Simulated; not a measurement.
Computed results, one entry a study.

```
! title: The energy per atom of LaAl2 (Fd-3m)
! method: plane-wave PAW DFT, PBEsol; relaxation of a reference phase for chemical potentials; PAW set soft_1
! program: unnamed code
! settings: cutoff 420 eV, 8×8×8 k-mesh, smearing width 0.05 eV, PAW set soft 1
! cost: 1 run, 6.3 s in all on 4 threads of Intel Xeon Platinum 8488C (Sapphire Rapids), shared host (the runs of this entry)
! formation energy from La (dhcp) and Al (fcc): -0.496 eV/atom
! volume per atom, start and end: 22.38 and 21.82 Å³
! cell vectors at the end, lengths: 5.699, 5.699, 5.699 Å
CELL_PARAMETERS angstrom
0.00000 4.03014 4.03014
4.03014 0.00000 4.03014
4.03014 4.03014 0.00000
ATOMIC_POSITIONS crystal
La 0.50000 0.50000 0.50000
La 0.75000 0.75000 0.75000
Al 0.12500 0.12500 0.12500
Al 0.62500 0.12500 0.12500
Al 0.12500 0.62500 0.12500
Al 0.12500 0.12500 0.62500
```

[Logs are printed without paths, hosts, clocks, repeated set-up lines and the standing remarks that a program may print on its own settings, such as how far it seeks lower states.]

[Hosts, paths, dates, database ids (printed as entryN), source tags and the programs' standing remarks are cut or masked in the printed files.]
